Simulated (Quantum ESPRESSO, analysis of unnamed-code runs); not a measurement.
**CaC2 (C2/m):H_i (+1), modes by finite differences (Quantum ESPRESSO)**

Aim: the highest vibrational modes at H_i in CaC2 (C2/m), charge +1, from forces under small displacements. Model: a cell of 48 host atoms with 1 H put in.

Calculated with Quantum ESPRESSO 7.5; Quantum ESPRESSO plane-wave DFT, LDA, GBRV 1.5 LDA potentials; relaxation and finite-displacement force constants of a defect supercell.

### 1. The structure

The cell holds 49 atoms: 16 Ca, 32 C and 1 H. Its edges and angles: a = 12.019 Å, b = 9.259 Å, c = 12.019 Å, α = 99.4°, β = 144.0°, γ = 94.9°. It derives from CaC2. Nearest the centre at fractional (0.420, 0.736, 0.316): H49 at 0.03 Å, C44 at 1.06 Å, Ca4 at 1.47 Å, C38 at 2.30 Å, C18 at 2.66 Å, C22 at 2.66 Å, Ca6 at 2.87 Å, Ca2 at 2.90 Å. The cell carries charge +1.

The host's cell was relaxed beforehand at this level; the supercell's shortest repeat is 7.4 Å, and it is sampled at the zone centre.

### 2. Relaxation

Harmonic modes want a structure without forces; the start is slightly displaced and has no symmetry.

The input, pw.in:

```
&CONTROL
  calculation = 'relax'
  prefix = 'pwscf'
  outdir = './tmp'
  pseudo_dir = './pseudo'
  tprnfor = .true.
  disk_io = 'low'
  nstep = 90
  forc_conv_thr = 0.00047
  etot_conv_thr = 0.0001
/
&SYSTEM
  ibrav = 0
  nat = 49
  ntyp = 3
  ecutwfc = 45
  ecutrho = 360
  nbnd = 152
  occupations = 'smearing'
  smearing = 'fd'
  degauss = 0.00073499
  tot_charge = 1
  nosym = .true.
/
&ELECTRONS
  conv_thr = 5d-08
  electron_maxstep = 100
  mixing_beta = 0.5
/
&IONS
  ion_dynamics = 'bfgs'
/
ATOMIC_SPECIES
Ca    40.0780 ca_lda_v1.uspp.F.UPF
C     12.0110 c_lda_v1.2.uspp.F.UPF
H      1.0080 h_lda_v1.4.uspp.F.UPF
CELL_PARAMETERS angstrom
  -9.0674773444    3.7179697813    6.9572689290
   4.8542844071   -3.7179697813    6.9534090079
   9.0674773444    3.7179697813   -6.9572689290
ATOMIC_POSITIONS crystal
Ca     0.1269980825    0.0270448794    0.4012520738
Ca     0.1247042412    0.5250757120    0.8985371197
Ca     0.3788638190    0.2768020448    0.9033452705
Ca     0.3780638787    0.7772612189    0.4011735883
Ca     0.6247825920    0.0275011789    0.8989646509
Ca     0.6234861993    0.5275352364    0.3986258574
Ca     0.8721030860    0.2727922452    0.3954865709
Ca     0.8744268035    0.7775563215    0.8980160560
Ca     0.1202178197    0.2192048615    0.0982328765
Ca     0.1233331201    0.7221498964    0.5986211012
Ca     0.3712894968    0.4695475254    0.5963305522
Ca     0.3745779165    0.9705651611    0.1002673975
Ca     0.6244635803    0.2217164781    0.6008209332
Ca     0.6236005068    0.7225405502    0.0993857066
Ca     0.8749275061    0.4731597546    0.0985394332
Ca     0.8751707476    0.9710714392    0.5993678367
C      0.0378103482    0.0738459450    0.5441061971
C      0.0337250790    0.5729840250    0.0395595788
C      0.2842590182    0.3231696385    0.0416657944
C      0.2851266167    0.8232365994    0.5439136444
C      0.5321559287    0.0738642883    0.0398391637
C      0.5315727028    0.5719113432    0.5380014713
C      0.7838363738    0.3225760420    0.5433600206
C      0.7821093119    0.8198111904    0.0403117845
C      0.2182059552    0.1778000239    0.9592015685
C      0.2159894498    0.6767587504    0.4594491712
C      0.4696584329    0.4256625017    0.4621506871
C      0.4676277039    0.9260364719    0.9598312745
C      0.7147869669    0.1763046183    0.4570229922
C      0.7201032854    0.6769727663    0.9615741767
C      0.9680285363    0.4260299863    0.9606980065
C      0.9676653215    0.9284869785    0.4607998726
C      0.0285504277    0.2510839932    0.2239322323
C      0.0280867483    0.7513889493    0.7220738013
C      0.2833033477    0.0038553402    0.2296083731
C      0.2806178631    0.5048669417    0.7250777726
C      0.5300141114    0.2556435415    0.7247986125
C      0.5275016423    0.7552960343    0.2236240683
C      0.7778251205    0.0052499328    0.7231705364
C      0.7818405202    0.5041929103    0.2262741542
C      0.2190078402    0.4950827519    0.7736904315
C      0.2184363420    0.9935095648    0.2705086048
C      0.4701521414    0.2404060146    0.7736694813
C      0.4694626897    0.7470630490    0.2741892353
C      0.7185749326    0.4970490089    0.2722737773
C      0.7199002587    0.9963222544    0.7761565084
C      0.9695455228    0.2465240503    0.2730443146
C      0.9693690472    0.7434535718    0.7738779989
H      0.4184969695    0.7371600728    0.3135081724
K_POINTS gamma
```

Command:

```console
> OMP_NUM_THREADS=1 mpirun -n 4 pw.x -in pw.in > pw.out
```

What it wrote:

```text
[shortened: banners, details of potentials and solvers, and blank lines are left out]
     gamma-point specific algorithms are used
     one sub-group per band group will be used
     scalapack distributed-memory algorithm (size of sub-group:  2*  2 procs)
     bravais-lattice index     =            0
     lattice parameter (alat)  =      22.7118  a.u.
     unit-cell volume          =    4858.5702 (a.u.)^3
     number of atoms/cell      =           49
     number of atomic types    =            3
     number of electrons       =       288.00
     number of Kohn-Sham states=          152
     kinetic-energy cutoff     =      45.0000  Ry
     charge density cutoff     =     360.0000  Ry
     scf convergence threshold =      5.0E-08
     mixing beta               =       0.5000
     number of iterations used =            8  plain     mixing
     energy convergence thresh.=      1.0E-04
     force convergence thresh. =      4.7E-04
     Exchange-correlation=  SLA  PZ   NOGX NOGC
                           (   1   1   0   0   0   0   0)
     nstep                     =           90
     crystal axes: (cart. coord. in units of alat)
               a(1) = (  -0.754456   0.309352   0.578877 )
               a(2) = (   0.403899  -0.309352   0.578555 )
               a(3) = (   0.754456   0.309352  -0.578877 )
     PseudoPot. # 1 for Ca read from file:
     ca_lda_v1.uspp.F.UPF
     Pseudo is Ultrasoft + core correction, Zval = 10.0
[...]
PseudoPot. # 2 for C  read from file:
     c_lda_v1.2.uspp.F.UPF
     Pseudo is Ultrasoft + core correction, Zval =  4.0
     PseudoPot. # 3 for H  read from file:
     h_lda_v1.4.uspp.F.UPF
     Pseudo is Ultrasoft, Zval =  1.0
     atomic species   valence    mass     pseudopotential
     Ca               10.00    40.07800     Ca( 1.00)
     C                 4.00    12.01100     C ( 1.00)
     H                 1.00     1.00800     H ( 1.00)
     No symmetry found
     site n.     atom                  positions (alat units)
         1        Ca     tau(   1) = (   0.2178358   0.1550489  -0.1431123  )
         2        Ca     tau(   2) = (   0.7958999   0.1541086  -0.1441683  )
         3        Ca     tau(   3) = (   0.5074979   0.3110248  -0.1434647  )
         4        Ca     tau(   4) = (   0.3313700   0.0006114   0.4363110  )
[...]
number of k points=     1  Fermi-Dirac smearing, width (Ry)=  0.0007
                       cart. coord. in units 2pi/alat
        k(    1) = (   0.0000000   0.0000000   0.0000000), wk =   2.0000000
     Dense  grid:   280197 G-vectors     FFT dimensions: ( 144, 108, 144)
     Smooth grid:    99064 G-vectors     FFT dimensions: ( 100,  75, 100)
     starting charge     288.9232, renormalised to     288.0000
     Self-consistent Calculation
     iteration #  1     ecut=    45.00 Ry     beta= 0.50
     total energy              =   -1566.92256928 Ry
     estimated scf accuracy    <       8.28765564 Ry
     iteration #  2     ecut=    45.00 Ry     beta= 0.50
     total energy              =   -1568.52649554 Ry
     estimated scf accuracy    <       0.32314111 Ry
     iteration #  3     ecut=    45.00 Ry     beta= 0.50
     total energy              =   -1568.55229034 Ry
     estimated scf accuracy    <       0.11158505 Ry
[...]
estimated scf accuracy    <       0.00010324 Ry
     iteration #  9     ecut=    45.00 Ry     beta= 0.50
     total energy              =   -1568.57203223 Ry
     estimated scf accuracy    <       0.00000687 Ry
     iteration # 10     ecut=    45.00 Ry     beta= 0.50
     total energy              =   -1568.57203548 Ry
     estimated scf accuracy    <       0.00000337 Ry
[... 771 further cycles ...]
     iteration #  9     ecut=    45.00 Ry     beta= 0.50
     End of self-consistent calculation
          k = 0.0000 0.0000 0.0000 ( 12374 PWs)   bands (ev):
   -33.1722 -33.0300 -32.9632 -32.9603 -32.9544 -32.9304 -32.9117 -32.9046
   -32.8654 -32.7952 -32.7828 -32.7694 -32.7545 -32.7492 -32.7412 -32.7192
   -14.6380 -14.5321 -14.5068 -14.5010 -14.4273 -14.3805 -14.3717 -14.3547
   -14.3407 -14.3257 -14.3126 -14.2996 -14.2877 -14.2808 -14.2667 -14.2632
[...]
the Fermi energy is     5.9650 ev
!    total energy              =   -1568.73946005 Ry
     estimated scf accuracy    <          1.7E-10 Ry
     smearing contrib. (-TS)   =       0.00000000 Ry
     internal energy E=F+TS    =   -1568.73946005 Ry
     The total energy is F=E-TS. E is the sum of the following terms:
     one-electron contribution =    -462.01350823 Ry
     hartree contribution      =     328.04755056 Ry
     xc contribution           =    -301.14801585 Ry
     ewald contribution        =   -1133.62548652 Ry
     convergence has been achieved in   9 iterations
     Forces acting on atoms (cartesian axes, Ry/au):
     atom    1 type  1   force =    -0.00014359   -0.00009899   -0.00022679
     atom    2 type  1   force =     0.00055681   -0.00030086   -0.00011475
     atom    3 type  1   force =    -0.00017212   -0.00000175   -0.00001666
     atom    4 type  1   force =     0.00003582    0.00004719   -0.00029376
[...]
Total force =     0.002124     Total SCF correction =     0.000028
     Energy error            =      9.8E-06 Ry
     Gradient error          =      5.6E-04 Ry/Bohr
     number of scf cycles    =  86
     number of bfgs steps    =  84
     energy             old  =   -1568.7394502345 Ry
     energy             new  =   -1568.7394600492 Ry
     CASE: energy            _new < energy            _old
     new trust radius        =       0.0054125257 bohr
     new conv_thr            =       0.0000000005 Ry
ATOMIC_POSITIONS (crystal)
Ca               0.1321629129        0.0318026230        0.4082576317
Ca               0.0983642888        0.5053829304        0.8649454767
Ca               0.3795591488        0.2777691669        0.9014727607
Ca               0.3905875423        0.7961908489        0.4370334723
[...]
Self-consistent Calculation
     iteration #  1     ecut=    45.00 Ry     beta= 0.50
     total energy              =   -1568.73946371 Ry
     estimated scf accuracy    <       0.00002403 Ry
     iteration #  2     ecut=    45.00 Ry     beta= 0.50
     total energy              =   -1568.73946543 Ry
     estimated scf accuracy    <       0.00000656 Ry
     iteration #  3     ecut=    45.00 Ry     beta= 0.50
     total energy              =   -1568.73946660 Ry
     estimated scf accuracy    <       0.00000311 Ry
[...]
estimated scf accuracy    <       0.00000001 Ry
     iteration #  7     ecut=    45.00 Ry     beta= 0.50
     total energy              =   -1568.73946699 Ry
     estimated scf accuracy    <          4.2E-09 Ry
     iteration #  8     ecut=    45.00 Ry     beta= 0.50
     total energy              =   -1568.73946699 Ry
     estimated scf accuracy    <          1.0E-09 Ry
     iteration #  9     ecut=    45.00 Ry     beta= 0.50
     End of self-consistent calculation
          k = 0.0000 0.0000 0.0000 ( 12374 PWs)   bands (ev):
   -33.1717 -33.0315 -32.9630 -32.9593 -32.9530 -32.9311 -32.9119 -32.9049
   -32.8648 -32.7947 -32.7841 -32.7691 -32.7541 -32.7488 -32.7418 -32.7212
   -14.6378 -14.5315 -14.5078 -14.5006 -14.4282 -14.3807 -14.3717 -14.3548
   -14.3404 -14.3257 -14.3127 -14.2999 -14.2878 -14.2803 -14.2662 -14.2631
[...]
the Fermi energy is     5.9646 ev
!    total energy              =   -1568.73946699 Ry
     estimated scf accuracy    <          6.3E-11 Ry
     smearing contrib. (-TS)   =       0.00000000 Ry
     internal energy E=F+TS    =   -1568.73946699 Ry
     The total energy is F=E-TS. E is the sum of the following terms:
     one-electron contribution =    -462.01364279 Ry
     hartree contribution      =     328.04716261 Ry
     xc contribution           =    -301.14810362 Ry
     ewald contribution        =   -1133.62488319 Ry
     convergence has been achieved in   9 iterations
     Forces acting on atoms (cartesian axes, Ry/au):
     atom    1 type  1   force =    -0.00013455   -0.00006942   -0.00017243
     atom    2 type  1   force =     0.00042111   -0.00026309   -0.00012073
     atom    3 type  1   force =    -0.00016414   -0.00001637   -0.00003143
     atom    4 type  1   force =     0.00013752   -0.00000285   -0.00022648
[...]
Total force =     0.002052     Total SCF correction =     0.000015
     Energy error            =      6.9E-06 Ry
     Gradient error          =      4.7E-04 Ry/Bohr
     bfgs converged in  87 scf cycles and  85 bfgs steps
     (criteria: energy <  1.0E-04 Ry, force <  4.7E-04 Ry/Bohr)
     End of BFGS Geometry Optimization
     Final energy             =   -1568.7394669929 Ry
Begin final coordinates
ATOMIC_POSITIONS (crystal)
Ca               0.1321629129        0.0318026230        0.4082576317
Ca               0.0983642888        0.5053829304        0.8649454767
Ca               0.3795591488        0.2777691669        0.9014727607
Ca               0.3905875423        0.7961908489        0.4370334723
[...]
End final coordinates
   JOB DONE.
```

Elapsed: 76 min, on 4 MPI ranks of Intel Xeon Platinum 8259CL at 2.50GHz (Skylake/Cascade Lake), shared host; peak memory 1.6 GiB; 5 h of CPU time.

Step by step (22 of 87):

```
step  energy less that of the first step (eV)
   0                                   0.0000
   4                                  -1.6586
   8                                  -1.9480
  12                                  -2.0667
  16                                  -2.1117
  20                                  -2.1493
  25                                  -2.1933
  29                                  -2.2117
  33                                  -2.2224
  37                                  -2.2269
  41                                  -2.2283
  45                                  -2.2303
  49                                  -2.2334
  53                                  -2.2390
  57                                  -2.2479
  61                                  -2.2543
  66                                  -2.2625
  70                                  -2.2693
  74                                  -2.2734
  78                                  -2.2763
  82                                  -2.2774
  86                                  -2.2780
```

The atoms that moved most (Å):

```
atom      dx      dy      dz  length
 H49  -0.318  -0.746  -0.258   0.851
 Ca4   0.303   0.110  -0.031   0.324
 C44  -0.071  -0.230  -0.106   0.263
 Ca2  -0.161  -0.150  -0.086   0.236
 C18   0.003   0.190   0.098   0.214
 C23  -0.092  -0.127  -0.043   0.163
 C31   0.018  -0.014   0.101   0.104
 C29  -0.050   0.024  -0.076   0.094
```

From the first step to the last the energy fell by 2.278 eV, and the largest move was 0.85 Å (H49).

### 3. Displaced atoms

Forces at +u and −u give one row of force constants by a central difference; the threshold is tighter, since small differences of forces are read.

4 atoms, the light atom and those nearest to it (Ca4, C18, C44 and H49) are moved by ±0.015 Å along x, y and z, one at a time: 24 runs. The first:

The input, pw.in:

```
&CONTROL
  calculation = 'scf'
  prefix = 'pwscf'
  outdir = './tmp'
  pseudo_dir = './pseudo'
  tprnfor = .true.
  disk_io = 'low'
/
&SYSTEM
  ibrav = 0
  nat = 49
  ntyp = 3
  ecutwfc = 45
  ecutrho = 360
  nbnd = 152
  occupations = 'smearing'
  smearing = 'fd'
  degauss = 0.00073499
  tot_charge = 1
  nosym = .true.
/
&ELECTRONS
  conv_thr = 1d-09
  electron_maxstep = 100
  mixing_beta = 0.5
  startingpot = 'file'
  startingwfc = 'file'
/
ATOMIC_SPECIES
Ca    40.0780 ca_lda_v1.uspp.F.UPF
C     12.0110 c_lda_v1.2.uspp.F.UPF
H      1.0080 h_lda_v1.4.uspp.F.UPF
CELL_PARAMETERS angstrom
  -9.0674773444    3.7179697813    6.9572689290
   4.8542844071   -3.7179697813    6.9534090079
   9.0674773444    3.7179697813   -6.9572689290
ATOMIC_POSITIONS crystal
Ca     0.1321629129    0.0318026230    0.4082576317
Ca     0.0983642888    0.5053829304    0.8649454767
[... 1 atom line left out ...]
Ca     0.3905878413    0.7972686882    0.4381110126
[... 13 atom lines left out ...]
C      0.0663520026    0.5823817787    0.0674903269
[... 3 atom lines left out ...]
C      0.5330813534    0.5806635604    0.5374949107
[... 15 atom lines left out ...]
C      0.5297032627    0.7522101990    0.2305414015
[... 5 atom lines left out ...]
C      0.4308854380    0.7320003440    0.2358091044
[... 4 atom lines left out ...]
H      0.2995453059    0.6901265339    0.1846905837
K_POINTS gamma
```

What it wrote:

```text
[shortened: banners, details of potentials and solvers, and blank lines are left out]
[banner, memory and clock lines left out]
     gamma-point specific algorithms are used
     one sub-group per band group will be used
     bravais-lattice index     =            0
     lattice parameter (alat)  =      22.7118  a.u.
     unit-cell volume          =    4858.5702 (a.u.)^3
     number of atoms/cell      =           49
     number of atomic types    =            3
     number of electrons       =       288.00
     number of Kohn-Sham states=          152
     kinetic-energy cutoff     =      45.0000  Ry
     charge density cutoff     =     360.0000  Ry
     scf convergence threshold =      1.0E-09
     mixing beta               =       0.5000
     number of iterations used =            8  plain     mixing
     Exchange-correlation=  SLA  PZ   NOGX NOGC
                           (   1   1   0   0   0   0   0)
     crystal axes: (cart. coord. in units of alat)
[...]
The initial density is read from file :
     ./tmp/pwscf.save/charge-density
     Self-consistent Calculation
     iteration #  1     ecut=    45.00 Ry     beta= 0.50
     total energy              =   -1568.72304434 Ry
     estimated scf accuracy    <       0.05532999 Ry
     iteration #  2     ecut=    45.00 Ry     beta= 0.50
[...]
total energy              =   -1568.73940468 Ry
     estimated scf accuracy    <          6.6E-09 Ry
     iteration # 12     ecut=    45.00 Ry     beta= 0.50
[...]
k = 0.0000 0.0000 0.0000 ( 12374 PWs)   bands (ev):
   -33.1659 -33.0276 -32.9597 -32.9570 -32.9513 -32.9294 -32.9101 -32.9050
[...]
the Fermi energy is     5.9686 ev
!    total energy              =   -1568.73940468 Ry
     estimated scf accuracy    <          6.9E-10 Ry
[...]
convergence has been achieved in  12 iterations
     Forces acting on atoms (cartesian axes, Ry/au):
     atom    1 type  1   force =     0.00021232   -0.00034400   -0.00012071
[...]
Total force =     0.005657     Total SCF correction =     0.000079
```

Run time: 71 s. Hardware: 4 MPI ranks; peak memory 1.5 GiB.

Force on H49 when it is itself moved (eV/Å):

```
move       Fx       Fy       Fz
  −x   0.1539  -0.0434  -0.1249
  +x  -0.1505   0.0378   0.1128
  −y  -0.0360   0.0956   0.0928
  +y   0.0452  -0.0959  -0.1051
  −z  -0.1098   0.0920   0.1827
  +z   0.1282  -0.1062  -0.2032
```

The 24 runs took 25 min together.

### 4. The modes

The force constants among the moved atoms are symmetrised, corrected on the diagonal by the sum over all atoms, weighted by the masses and diagonalised.

Frequencies (cm⁻¹): 173, 203, 211, 214, 263, 283, 330, 696, 1206, 1331, 1367, 2633.

The highest, neighbours within 1.3 cm⁻¹ together:

```
mode (cm⁻¹)  modes  mostly on  share
       2633      1        H49   0.84
       1367      1        C18   0.99
       1331      1        C44   0.64
       1206      1        H49   0.76
        696      1        H49   0.79
        330      1  2 C atoms   0.91
        283      1        C18   0.79
        263      1  2 C atoms   0.90
```

With one mass changed (modes that lie mostly on that atom and can be followed):

```
atom  new mass (u)  mode (cm⁻¹)  with the new mass (cm⁻¹)  old over new
 H49         2.014         2633                      2047         1.286
 H49         2.014         1206                       886         1.361
 H49         2.014          696                       543         1.282
```

### 5. Summary of results

* atoms displaced: 4
* highest modes: 2633, 1367, 1331, 1206 cm⁻¹
* highest mode lies on: H49, share 0.84

The highest mode lies at 2633 cm⁻¹, with a share of 0.84 on H49. In the relaxed cell the nearest neighbours of H49 are C44 at 1.13 Å, C18 at 1.87 Å and Ca4 at 2.20 Å. A mass of 2.01 u on H49 moves the 2633 cm⁻¹ mode to 2047 cm⁻¹, a ratio of 1.286 against 1.414 for the atom alone on a fixed wall. The host's spectrum isn't part of this session; modes inside it are discrete here only because the other atoms are held. The runs told in this session's steps took 1.7 h of wall time together, on 4 MPI ranks. Limits: harmonic modes at zero temperature, one cell at the zone centre, and LDA's own bond lengths, which move frequencies by a few per cent; hydrogen in a bridge or a short hydrogen bond is strongly anharmonic, and modes on the outer displaced atoms depend on the cut.

[Logs are printed without paths, hosts, clocks, repeated set-up lines and the standing remarks that a program may print on its own settings, such as how far it seeks lower states.]

[Hosts, paths, dates, database ids (printed as entryN), source tags and the programs' standing remarks are cut or masked in the printed files.]
